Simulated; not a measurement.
# NiH2S2 (model structure): convergence and level of theory in optics

How far do the settings move the optical read-outs of NiH2S2 (model structure)? The structure is a model built here, which may or may not match a known phase.

Calculated with an electronic-structure code; DFT, PBE, plane-wave PAW, default files, scalar-relativistic, independent-particle optical response without local fields.

Most raw output is cut from this account.

**1. The structure**

The cell holds 5 atoms: 1 Ni, 2 S and 2 H. Cell: a = 3.849 Å, b = 3.849 Å, c = 33.557 Å, α = 90.0°, β = 90.0°, γ = 60.0°. All O replaced by S in a single layer of NiH2O2. Vacuum lies along c. The height across the vacuum is the one that the program set for its solve, not the one typed.

Structure file:

```cif
data_structure
_symmetry_space_group_name_H-M 'P 1'
_symmetry_Int_Tables_number 1
_cell_length_a 3.8486
_cell_length_b 3.8486
_cell_length_c 33.5572
_cell_angle_alpha 90.000
_cell_angle_beta 90.000
_cell_angle_gamma 60.014
_cell_volume 430.52
loop_
_atom_site_label
_atom_site_type_symbol
_atom_site_fract_x
_atom_site_fract_y
_atom_site_fract_z
_atom_site_occupancy
Ni1 Ni 0.33589 0.33257 0.29794 1
S2 S 0.00000 0.00000 0.33531 1
S3 S 0.66846 0.66846 0.26058 1
H4 H 0.98215 0.01435 0.37064 1
H5 H 0.65411 0.68631 0.22525 1
```

**2. Relaxation**

Spectra hang on bond lengths, so the cell is first brought to its minimum.

This step: DFT, PBE, plane-wave PAW, default files, scalar-relativistic, relaxation.

input.yaml

```yaml
crystal:
  lattice:
    - [3.84862577, 0.0, 0.0]
    - [1.92346954, 3.33349446, 0.0]
    - [0.0, 0.0, 19.99636935]
  atoms:
    - { symbol: Ni, position: [0.3358932, 0.3325662, 0.5], spin: 1.0 }
    - { symbol: S, position: [0.0, 0.0, 0.56270918] }
    - { symbol: S, position: [0.6684594, 0.6684594, 0.43729082] }
    - { symbol: H, position: [0.98215451, 0.01435151, 0.62198681] }
    - { symbol: H, position: [0.65410789, 0.68630489, 0.37801319] }
  periodic: [true, true, false]
magnetization:
  spin_polarized: true
kpoints:
  mp_grid: { grid: [8, 8, 1] }
scf:
  occupations: { method: fermi_dirac, width: 0.05 }
hamiltonian:
  xc: pbe
  pseudopotentials: { kind: paw }
output:
  forces: true
  stress: true
relax:
  f_tol: 0.02
  max_steps: 50
  cell: {}
```

Launch:

```bash
> dft run input.yaml --threads 4 --pin off --max-ram 8192MiB --backend cpu --events-out ev --progress --plain --runs-dir out
```

Elapsed: 74 s, on 4 threads of Intel Xeon Platinum 8259CL at 2.50GHz (Skylake/Cascade Lake), shared host; peak memory 0.96 GiB.

With the open boundary the program solves in a cell lengthened to 33.6 Å along the normal; volumes below are of that cell.

Relaxation path:

```csv
step,energy less that of the first step (eV),largest force component (eV/Å),volume (Å³)
1,0.0000,7.4779,430.52
2,-0.9239,2.5117,427.52
3,-1.1671,0.5073,412.28
4,-1.1981,0.3353,404.86
5,-1.2151,0.0256,399.38
6,-1.2169,0.0767,396.44
7,-1.2174,0.0042,395.13
8*,-1.2147,0.0056,395.13
```

Relaxation steps marked * repeat the geometry before them on a plane-wave basis chosen anew for their cell, so energy and pressure can jump there.

Forces are held to the 2 operations that the run works with; a distortion that breaks them can't arise in this run.

```
cell as run  before  after  change
      a (Å)   3.849  3.687  -4.2 %
      b (Å)   3.849  3.687  -4.2 %
      γ (°)   60.01  60.00  -0.0 %
```

The atoms that moved most (Å, along periodic axes as changes of fractional coordinates times the final cell, across vacuum about the mean position):

| atom | dx | dy | dz | length |
| --- | --- | --- | --- | --- |
| S2 | -0.006 | 0.022 | -0.123 | 0.125 |
| S3 | -0.016 | 0.017 | 0.123 | 0.125 |
| H4 | 0.033 | -0.023 | 0.051 | 0.065 |
| H5 | 0.004 | -0.040 | -0.051 | 0.065 |
| Ni1 | -0.014 | 0.025 | 0.000 | 0.029 |

The relaxation ends with a largest force component of 0.0056 eV/Å.

**3. Spectrum**

The spectrum is a sum over vertical transitions between filled and empty bands at the fixed density, so many empty bands are needed.

This step: DFT, PBE, plane-wave PAW, default files, scalar-relativistic, independent-particle optical response without local fields.

input.yaml

```yaml
crystal:
  lattice:
    - [3.687358578, 0.0005304817, 0.0]
    - [1.8433307601, 3.1935474434, 0.0]
    - [0.0, 0.0, 19.98]
  atoms:
    - { symbol: Ni, position: [0.3281417567, 0.3403176433, 0.5], spin: 1.0 }
    - { symbol: S, position: [-0.0051975298, 0.0069946656, 0.5566162145] }
    - { symbol: S, position: [0.6614647344, 0.6736569298, 0.4433837855] }
    - { symbol: H, position: [0.9947836719, 0.0070370333, 0.6246400033] }
    - { symbol: H, position: [0.6614223667, 0.6736757281, 0.3753599967] }
magnetization:
  spin_polarized: true
kpoints:
  mp_grid: { grid: [8, 8, 1] }
scf:
  occupations: { method: gaussian, width: 0.02 }
hamiltonian:
  xc: pbe
  pseudopotentials: { kind: paw }
output:
  optics:
    e_range: [0, 20]
    de: 0.05
    sigma: 0.05
    nscf_kmesh: { grid: [12, 12, 1] }
    bands: { spectra_wanted_up_to: 20 }
```

The job ended after 94 s (4 threads; peak memory 2.3 GiB).

This step gave:

| Property | Result |
| --- | --- |
| magnetization | 2 μB |
| absolute magnetization | 2.076 μB |
| site moments | 1.325, 0.06065, 0.06065, 0.006031, 0.006031 μB |
| static polarisability along x | 3.092 Å |
| onset (0.5 % absorbance, or the direct gap if higher) | 1.498 eV |
| strongest absorbance peak | 6.897 eV |
| peak absorbance | 16.07 % |
| least direct gap on the mesh | 1.498 eV |
| bands summed | 97 |
| spectra valid up to | 26.16 eV |
| program's estimate of the k-sum error in Im epsilon | 0.05 % |
| electrons in the f-sum | 16.36 |

The absorbance of the free sheet, E ∥ x or y has structure finer than the step of the table below, so its rows give means over 0.5 eV, whole bins alone (the curve runs from 0 to 20 eV). Peaks (eV: height): 3.20: 13.1, 6.90: 16.1, 7.90: 13.2, 9.45: 12.2, 10.60: 12.8, 13.05: 8.39, 14.10: 8.44.

Table of absorbance of the free sheet, E ∥ x or y by photon energy; means over each step:

photon energy (eV), absorbance of the free sheet, E ∥ x or y (%) and a bar:
```
      1.0        0.0 
      1.5        1.2 ###
      2.0        2.5 #####
      2.5        2.9 ######
      3.0        5.7 ############
      3.5        6.9 ##############
      4.0        5.1 ##########
      4.5        4.2 #########
      5.0        1.9 ####
      5.5        3.1 ######
      6.0        5.8 ############
      6.5       11.2 #######################
      7.0       14.6 ##############################
      7.5       12.2 #########################
      8.0       11.5 ########################
      8.5        8.9 ##################
      9.0        8.1 #################
      9.5       11.0 ######################
     10.0       10.0 ####################
     10.5       11.3 #######################
     11.0       10.0 #####################
     11.5        8.5 #################
     12.0        7.1 ##############
     12.5        7.3 ###############
     13.0        7.5 ###############
     13.5        7.4 ###############
     14.0        7.7 ################
     14.5        7.4 ###############
     15.0        6.0 ############
     15.5        4.6 #########
     16.0        3.6 #######
     16.5        3.4 #######
     17.0        3.0 ######
     17.5        3.3 #######
     18.0        3.0 ######
     18.5        2.2 #####
     19.0        2.4 #####
     19.5        2.2 ####
```

**4. Functional r2SCAN**

r2SCAN is a meta-GGA; through the kinetic-energy density it tends to open gaps somewhat over a GGA.

This step: DFT, r2SCAN, plane-wave PAW, default files, scalar-relativistic, independent-particle optical response without local fields.

Edit input.yaml of step 3 so:

```diff
@@ -18,3 +18,3 @@
 hamiltonian:
-  xc: pbe
+  xc: r2scan
   pseudopotentials: { kind: paw }
```

It took 3 min on 4 threads; peak memory 3 GiB.

Read-outs, printed or worked out from the files:

- absolute magnetization: 2.125 μB
- site moments: 1.456, 0.05355, 0.05355, 0.002973, 0.002973 μB
- static polarisability along x: 2.200 Å
- onset (0.5 % absorbance, or the direct gap if higher): 2.499 eV
- strongest absorbance peak: 7.406 eV
- peak absorbance: 16.39 %
- least direct gap on the mesh: 2.499 eV
- bands summed: 94
- spectra valid up to: 26.72 eV
- program's estimate of the k-sum error in Im epsilon: 0.17 %
- electrons in the f-sum: 17.09

The absorbance of the free sheet has structure finer than the step of the table below, so its rows give means over 0.5 eV, whole bins alone (the curve runs from 0 to 20 eV). Peaks (eV: height): base run 3.20: 13.1, 6.90: 16.1, 7.90: 13.2, 9.45: 12.2, 10.60: 12.8, 13.05: 8.39, 14.10: 8.44; functional r2SCAN 4.00: 10.1, 7.10: 15.7, 7.40: 16.4, 9.90: 11.2, 10.90: 12.7, 13.75: 8.80, 14.75: 8.52.

The runs together. The absorbance of the free sheet by photon energy; means over each step:

```csv
photon energy (eV),base run (%),functional r2SCAN (%)
1.0,0,0
1.5,1.23,0
2.0,2.51,0
2.5,2.91,1.65
3.0,5.70,3.06
3.5,6.94,2.65
4.0,5.06,7.41
4.5,4.17,5.36
5.0,1.90,5.84
5.5,3.11,2.20
6.0,5.80,1.76
6.5,11.2,5.43
7.0,14.6,11.4
7.5,12.2,15.2
8.0,11.5,13.5
8.5,8.89,11.9
9.0,8.13,9.81
9.5,11.0,9.09
10.0,9.99,10.2
10.5,11.3,10.8
11.0,10.0,11.9
11.5,8.53,10.4
12.0,7.07,9.27
12.5,7.30,8.40
13.0,7.53,6.62
13.5,7.35,7.96
14.0,7.69,7.33
14.5,7.40,6.82
15.0,5.99,7.76
15.5,4.62,6.90
16.0,3.64,6.06
16.5,3.41,4.43
17.0,3.02,3.42
17.5,3.32,3.47
18.0,3.04,3.27
18.5,2.21,3.23
19.0,2.39,2.96
19.5,2.19,2.28
```

The static polarisability goes from 3.09 to 2.20 Å, the least direct gap goes from 1.50 to 2.50 eV, the onset goes from 1.50 to 2.50 eV and the strongest peak goes from 6.90 to 7.41 eV, at 1.9 times the base run's time.

**5. Uniaxial strain, x -4.0 %**

How does the response follow a deformation of the cell?

This step: DFT, PBE, plane-wave PAW, default files, scalar-relativistic, independent-particle optical response without local fields.

Edit input.yaml of step 4 so:

```diff
@@ -2,4 +2,4 @@
   lattice:
-    - [3.687358578, 0.0005304817, 0.0]
-    - [1.8433307601, 3.1935474434, 0.0]
+    - [3.5398642349, 0.0005304817, 0.0]
+    - [1.7695975297, 3.1935474434, 0.0]
     - [0.0, 0.0, 19.98]
@@ -14,3 +14,3 @@
 kpoints:
-  mp_grid: { grid: [8, 8, 1] }
+  mp_grid: { grid: [9, 9, 1] }
 scf:
@@ -18,3 +18,3 @@
 hamiltonian:
-  xc: r2scan
+  xc: pbe
   pseudopotentials: { kind: paw }
```

Elapsed: 2.5 min, on 4 threads; peak memory 3.2 GiB.

Numbers from this step:

```
magnetization                                         : 1.992 μB
absolute magnetization                                : 2.068 μB
site moments                                          : 1.295, 0.06246, 0.06246, 0.006758, 0.006758 μB
static polarisability along x                         : 3.088 Å
onset (0.5 % absorbance, or the direct gap if higher) : 1.445 eV
strongest absorbance peak                             : 7.076 eV
peak absorbance                                       : 16.08 %
least direct gap on the mesh                          : 1.445 eV
bands summed                                          : 96
spectra valid up to                                   : 26.39 eV
program's estimate of the k-sum error in Im epsilon   : 0.14 %
electrons in the f-sum                                : 16.46
```

The atoms keep their fractional positions in the strained cell; they aren't relaxed. The gap is nearly closed at this step, so fixed occupations are doubtful.

The static polarisability stays at 3.09 Å, the least direct gap goes from 1.50 to 1.45 eV, the onset goes from 1.50 to 1.45 eV and the strongest peak goes from 6.90 to 7.08 eV, at 1.6 times the base run's time.

**6. Cutoff, 600 eV**

The plane-wave cutoff bounds the basis of the wave functions.

Edit input.yaml of step 5 so:

```diff
@@ -2,4 +2,4 @@
   lattice:
-    - [3.5398642349, 0.0005304817, 0.0]
-    - [1.7695975297, 3.1935474434, 0.0]
+    - [3.687358578, 0.0005304817, 0.0]
+    - [1.8433307601, 3.1935474434, 0.0]
     - [0.0, 0.0, 19.98]
@@ -14,3 +14,3 @@
 kpoints:
-  mp_grid: { grid: [9, 9, 1] }
+  mp_grid: { grid: [8, 8, 1] }
 scf:
@@ -20,2 +20,4 @@
   pseudopotentials: { kind: paw }
+basis:
+  ecutwfc: 600
 output:
```

Elapsed: 2.4 min, on 4 threads; peak memory 3.1 GiB.

Read-outs, printed or worked out from the files:

```
magnetization                                         : 2 μB
absolute magnetization                                : 2.067 μB
site moments                                          : 1.325, 0.06065, 0.06065, 0.006018, 0.006018 μB
static polarisability along x                         : 3.092 Å
onset (0.5 % absorbance, or the direct gap if higher) : 1.499 eV
strongest absorbance peak                             : 6.899 eV
peak absorbance                                       : 16.07 %
least direct gap on the mesh                          : 1.499 eV
bands summed                                          : 97
spectra valid up to                                   : 26.18 eV
program's estimate of the k-sum error in Im epsilon   : 0.05 %
electrons in the f-sum                                : 16.36
```

The absorbance of the free sheet has structure finer than the step of the table below, so its rows give means over 0.5 eV, whole bins alone (the curve runs from 0 to 20 eV). Peaks (eV: height): base run 3.20: 13.1, 6.90: 16.1, 7.90: 13.2, 9.45: 12.2, 10.60: 12.8, 13.05: 8.39, 14.10: 8.44; cutoff, 600 eV 3.20: 13.1, 6.90: 16.1, 7.90: 13.2, 9.45: 12.2, 10.60: 12.8, 13.05: 8.64, 14.10: 8.38.

The runs together. Absorbance of the free sheet against photon energy; means over each step:

| photon energy (eV) | base run (%) | cutoff, 600 eV (%) |
| --- | --- | --- |
| 1.0 | 0 | 0 |
| 1.5 | 1.23 | 1.23 |
| 2.0 | 2.51 | 2.51 |
| 2.5 | 2.91 | 2.91 |
| 3.0 | 5.70 | 5.70 |
| 3.5 | 6.94 | 6.94 |
| 4.0 | 5.06 | 5.06 |
| 4.5 | 4.17 | 4.16 |
| 5.0 | 1.90 | 1.91 |
| 5.5 | 3.11 | 3.11 |
| 6.0 | 5.80 | 5.80 |
| 6.5 | 11.2 | 11.2 |
| 7.0 | 14.6 | 14.6 |
| 7.5 | 12.2 | 12.2 |
| 8.0 | 11.5 | 11.5 |
| 8.5 | 8.89 | 8.90 |
| 9.0 | 8.13 | 8.13 |
| 9.5 | 11.0 | 11.0 |
| 10.0 | 9.99 | 9.98 |
| 10.5 | 11.3 | 11.3 |
| 11.0 | 10.0 | 9.99 |
| 11.5 | 8.53 | 8.52 |
| 12.0 | 7.07 | 7.09 |
| 12.5 | 7.30 | 7.32 |
| 13.0 | 7.53 | 7.52 |
| 13.5 | 7.35 | 7.35 |
| 14.0 | 7.69 | 7.68 |
| 14.5 | 7.40 | 7.40 |
| 15.0 | 5.99 | 5.99 |
| 15.5 | 4.62 | 4.63 |
| 16.0 | 3.64 | 3.63 |
| 16.5 | 3.41 | 3.41 |
| 17.0 | 3.02 | 3.02 |
| 17.5 | 3.32 | 3.33 |
| 18.0 | 3.04 | 3.04 |
| 18.5 | 2.21 | 2.21 |
| 19.0 | 2.39 | 2.38 |
| 19.5 | 2.19 | 2.19 |

The static polarisability stays at 3.09 Å, the least direct gap stays at 1.50 eV, the onset stays at 1.50 eV and the strongest peak stays at 6.90 eV, at 1.5 times the base run's time.

**7. Settings drawn wide**

The geometry of step 3 again, with the symmetry setting and the solver changed.

A run with unusual but legal settings.

Edit input.yaml of step 6 so:

```diff
@@ -11,2 +11,3 @@
     - { symbol: H, position: [0.6614223667, 0.6736757281, 0.3753599967] }
+  symmetry: { detect: false }
 magnetization:
@@ -17,2 +18,3 @@
   occupations: { method: gaussian, width: 0.02 }
+  eigensolver: { kind: davidson }
 hamiltonian:
@@ -20,4 +22,2 @@
   pseudopotentials: { kind: paw }
-basis:
-  ecutwfc: 600
 output:
```

Wall time 2.7 min (4 threads); peak memory 3.3 GiB.

Numbers from this step:

| Item | Value |
| --- | --- |
| absolute magnetization | 2.076 μB |
| site moments | 1.325, 0.06066, 0.06065, 0.006031, 0.006031 μB |
| onset (0.5 % absorbance, or the direct gap if higher) | 1.498 eV |
| strongest absorbance peak | 6.897 eV |
| least direct gap on the mesh | 1.498 eV |
| spectra valid up to | 26.16 eV |

The absorbance of the free sheet has structure finer than the step of the table below, so its rows give means over 0.5 eV, whole bins alone (the curve runs from 0 to 20 eV). Peaks (eV: height): base run 3.20: 13.1, 6.90: 16.1, 7.90: 13.2, 9.45: 12.2, 10.60: 12.8, 13.05: 8.39, 14.10: 8.44; settings drawn wide 3.20: 13.1, 6.90: 16.1, 7.90: 13.2, 9.45: 12.2, 10.60: 12.8, 13.05: 8.39, 14.10: 8.44.

The runs together. Absorbance of the free sheet against photon energy; means over each step:

| photon energy (eV) | base run (%) | settings drawn wide (%) |
| --- | --- | --- |
| 1.0 | 0 | 0 |
| 1.5 | 1.23 | 1.23 |
| 2.0 | 2.51 | 2.51 |
| 2.5 | 2.91 | 2.91 |
| 3.0 | 5.70 | 5.70 |
| 3.5 | 6.94 | 6.94 |
| 4.0 | 5.06 | 5.06 |
| 4.5 | 4.17 | 4.17 |
| 5.0 | 1.90 | 1.90 |
| 5.5 | 3.11 | 3.11 |
| 6.0 | 5.80 | 5.80 |
| 6.5 | 11.2 | 11.2 |
| 7.0 | 14.6 | 14.6 |
| 7.5 | 12.2 | 12.2 |
| 8.0 | 11.5 | 11.5 |
| 8.5 | 8.89 | 8.89 |
| 9.0 | 8.13 | 8.13 |
| 9.5 | 11.0 | 11.0 |
| 10.0 | 9.99 | 9.99 |
| 10.5 | 11.3 | 11.3 |
| 11.0 | 10.0 | 10.0 |
| 11.5 | 8.53 | 8.53 |
| 12.0 | 7.07 | 7.07 |
| 12.5 | 7.30 | 7.30 |
| 13.0 | 7.53 | 7.53 |
| 13.5 | 7.35 | 7.35 |
| 14.0 | 7.69 | 7.69 |
| 14.5 | 7.40 | 7.40 |
| 15.0 | 5.99 | 5.99 |
| 15.5 | 4.62 | 4.62 |
| 16.0 | 3.64 | 3.64 |
| 16.5 | 3.41 | 3.41 |
| 17.0 | 3.02 | 3.02 |
| 17.5 | 3.32 | 3.32 |
| 18.0 | 3.04 | 3.04 |
| 18.5 | 2.21 | 2.21 |
| 19.0 | 2.39 | 2.39 |
| 19.5 | 2.19 | 2.19 |

The static polarisability stays at 3.09 Å, the least direct gap stays at 1.50 eV, the onset stays at 1.50 eV and the strongest peak stays at 6.90 eV, at 1.7 times the base run's time.

**8. Line width, 0.2 eV**

Only the lines' width or shape changes, not the transitions.

Edit input.yaml of step 7 so:

```diff
@@ -11,3 +11,2 @@
     - { symbol: H, position: [0.6614223667, 0.6736757281, 0.3753599967] }
-  symmetry: { detect: false }
 magnetization:
@@ -18,3 +17,2 @@
   occupations: { method: gaussian, width: 0.02 }
-  eigensolver: { kind: davidson }
 hamiltonian:
@@ -26,3 +24,3 @@
     de: 0.05
-    sigma: 0.05
+    sigma: 0.2
     nscf_kmesh: { grid: [12, 12, 1] }
```

Wall time 86 s (4 threads); peak memory 2.4 GiB.

Read-outs, printed or worked out from the files:

* site moments: 1.325, 0.06065, 0.06065, 0.006031, 0.006031 μB
* static polarisability along x: 3.098 Å
* strongest absorbance peak: 6.996 eV
* peak absorbance: 14.81 %
* bands summed: 100
* spectra valid up to: 26.45 eV
* electrons in the f-sum: 16.44

The absorbance of the free sheet has structure finer than the step of the table below, so its rows give means over 1 eV, whole bins alone (the curve runs from 0 to 20 eV). Peaks (eV: height): base run 3.2: 13.1, 6.9: 16.1, 7.9: 13.2, 9.4: 12.2, 10.6: 12.8, 13.1: 8.39, 14.1: 8.44; line width, 0.2 eV 3.2: 8.53, 7.0: 14.8, 10.7: 11.7.

The runs together. Table of absorbance of the free sheet by photon energy; means over each step:

```csv
photon energy (eV),base run (%),"line width, 0.2 eV (%)"
1,0.0389,0.120
2,2.64,2.53
3,5.32,5.36
4,5.50,5.47
5,2.27,2.43
6,6.64,6.58
7,13.4,13.4
8,10.8,10.9
9,9.23,9.16
10,10.2,10.4
11,10.1,10.0
12,7.59,7.56
13,7.50,7.49
14,7.55,7.55
15,6.08,6.06
16,3.63,3.70
17,3.27,3.25
18,2.91,2.90
19,2.30,2.30
```

The static polarisability hardly moves (3.092 to 3.098 Å), the least direct gap stays at 1.50 eV, the onset stays at 1.50 eV and the strongest peak goes from 6.90 to 7.00 eV, at about the same cost.

**9. Runs side by side**

Times are for 4 threads of Intel Xeon Platinum 8259CL at 2.50GHz (Skylake/Cascade Lake), shared host. The series side by side:

```csv
no.,run,static polarisability along x (Å),"onset (0.5 % absorbance, or the direct gap if higher) (eV)",strongest absorbance peak (eV),time,memory (GiB)
1,spectrum,3.092,1.498,6.897,94 s,2.3
2,functional r2SCAN,2.200,2.499,7.406,3 min,3.0
3,"uniaxial strain, x -4.0 %",3.088,1.445,7.076,2.5 min,3.2
4,"cutoff, 600 eV",3.092,1.499,6.899,2.4 min,3.1
5,settings drawn wide,3.092,1.498,6.897,2.7 min,3.3
6,"line width, 0.2 eV",3.098,1.498,6.996,86 s,2.4
```

**10. What came out**

```yaml
static_polarisability_along_x: 3.09 Å
onset_0p5_absorbance_or_the_direct_gap_if_higher: 1.50 eV
strongest_absorbance_peak: 6.90 eV
peak_absorbance: 16.1 %
```

What this shows: The static polarisability moves most in “functional r2SCAN” (-29 %). It changes by under 1 % in “line width, 0.2 eV”, “uniaxial strain, x -4.0 %”, “cutoff, 600 eV” and “settings drawn wide”. In the base run the highest peak of the absorbance is 16.1 % of normally incident light, at 6.90 eV (E ∥ x, up to 20 eV). Across the runs of step 9 the static polarisability along x runs from 2.20 Å (functional r2SCAN) to 3.10 Å (line width, 0.2 eV), while the wall time spans a factor of 2.1. Excitons and phonon-assisted transitions are missing, and so are local fields; PBE gaps are as a rule too small, which pulls the onset down and the polarisability up. In the base run ε includes the program's bounded estimate of what the bands above those summed add. The magnetic state comes from one start and need not be the lowest. In the base run the cell is 20.0 Å high, and the in-plane polarisability is (ε − 1) times that height over 4π; a run in another cell uses its own height.

[Logs are printed without paths, hosts, clocks, repeated set-up lines and the standing remarks that a program may print on its own settings, such as how far it seeks lower states.]

[Hosts, paths, dates, database ids (printed as entryN), source tags and the programs' standing remarks are cut or masked in the printed files.]
